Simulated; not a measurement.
## AlN (Fm-3m): heat capacity C_V against temperature, fitted and tested on a withheld row

System: AlN (Fm-3m), 1 Al and 1 N in the cell. Cell as run: a = 2.836, b = 2.836, c = 2.836 Å, angles 60.0, 60.0, 60.0°, 2 atoms. From the study “AlN (Fm-3m): phonons and vibrational spectra”.

Method: DFT LDA, scalar-relativistic, plane waves, PAW; PAW set soft_1. Settings shared by all rows: cutoff 420 eV, 12×12×12 k-mesh, 4×4×4 q-mesh, fixed occupations, PAW set soft 1. Without the field, the optical modes at Γ form one degenerate level at 478 cm⁻¹. With the macroscopic field of the longitudinal modes the top of the zone-centre spectrum lies at 896 cm⁻¹, against 478 cm⁻¹ without it. These are harmonic frequencies at zero temperature: anharmonic shifts, linewidths and thermal expansion are left out.

Harmonic thermodynamic functions per atom, from the density of states. Interpolated from a 4×4×4 q mesh.

Results; the value marked ? is withheld:

```csv
temperature (K),heat capacity C_V (J/mol-atom/K)
0,0.00
50,0.21
100,2.44
200,10.22
300,15.81
400,19.00
500,20.84
600,21.97
700,22.70
800,?
900,23.54
1000,23.80
```

Fit the rows given and predict the heat capacity C_V at temperature = 800 K.

**Law.** At high temperature the harmonic heat capacity approaches 3R as C_V = 3R (1 − Θ²/20T²), a straight line in 1/T², with Θ the second-moment Debye temperature. Only rows above 0.85 × 3R are used. In symbols, C_V = c0 + c1 (10⁴/T²), with heat capacity C_V in J/mol-atom/K.

**Fit.** Least squares on 4 rows: the means are 0.017633 for 10⁴/T² and 23.0025 for the value; the sums about the means are Sxx = 1.9684e-4 and Sxy = -0.0202432. So c1 = Sxy/Sxx = -102.843 and c0 = 23.0025 − c1 × 0.017633 = 24.8159.

```csv
temperature (K),10⁴/T²,computed,fit,computed − fit
600,0.027778,21.97,21.959,0.011
700,0.020408,22.70,22.717,-0.017
900,0.012346,23.54,23.546,-0.006
1000,0.01,23.80,23.787,0.013
```

The intercept, 24.82, stands against 3R = 24.94 J/(mol K). From the slope, Θ = √(−20 × 10⁴ c1 / c0) = 910 K. The 1/T⁴ term that the line leaves out flattens the slope, so this Θ is somewhat low.

**Prediction.** At temperature = 800 K, 10⁴/T² = 0.015625, so the law predicts 23.209 J/mol-atom/K. The computed value is 23.20 J/mol-atom/K, 0.009 below the prediction (under 0.1 % of it). The row lies between fitted rows, so this is an interpolation. The miss is smaller than the rms residual of the fit, 0.012.

The run (DFPT phonons, LDA, AlN, 2 atoms, k-mesh 12×12×12, cutoff 420 eV, q-mesh 4×4×4) took 33 s on 4 threads of Arm Neoverse V1, shared host.

[Logs are printed without paths, hosts, clocks, repeated set-up lines and the standing remarks that a program may print on its own settings, such as how far it seeks lower states.]

[Hosts, paths, dates, database ids (printed as entryN), source tags and the programs' standing remarks are cut or masked in the printed files.]
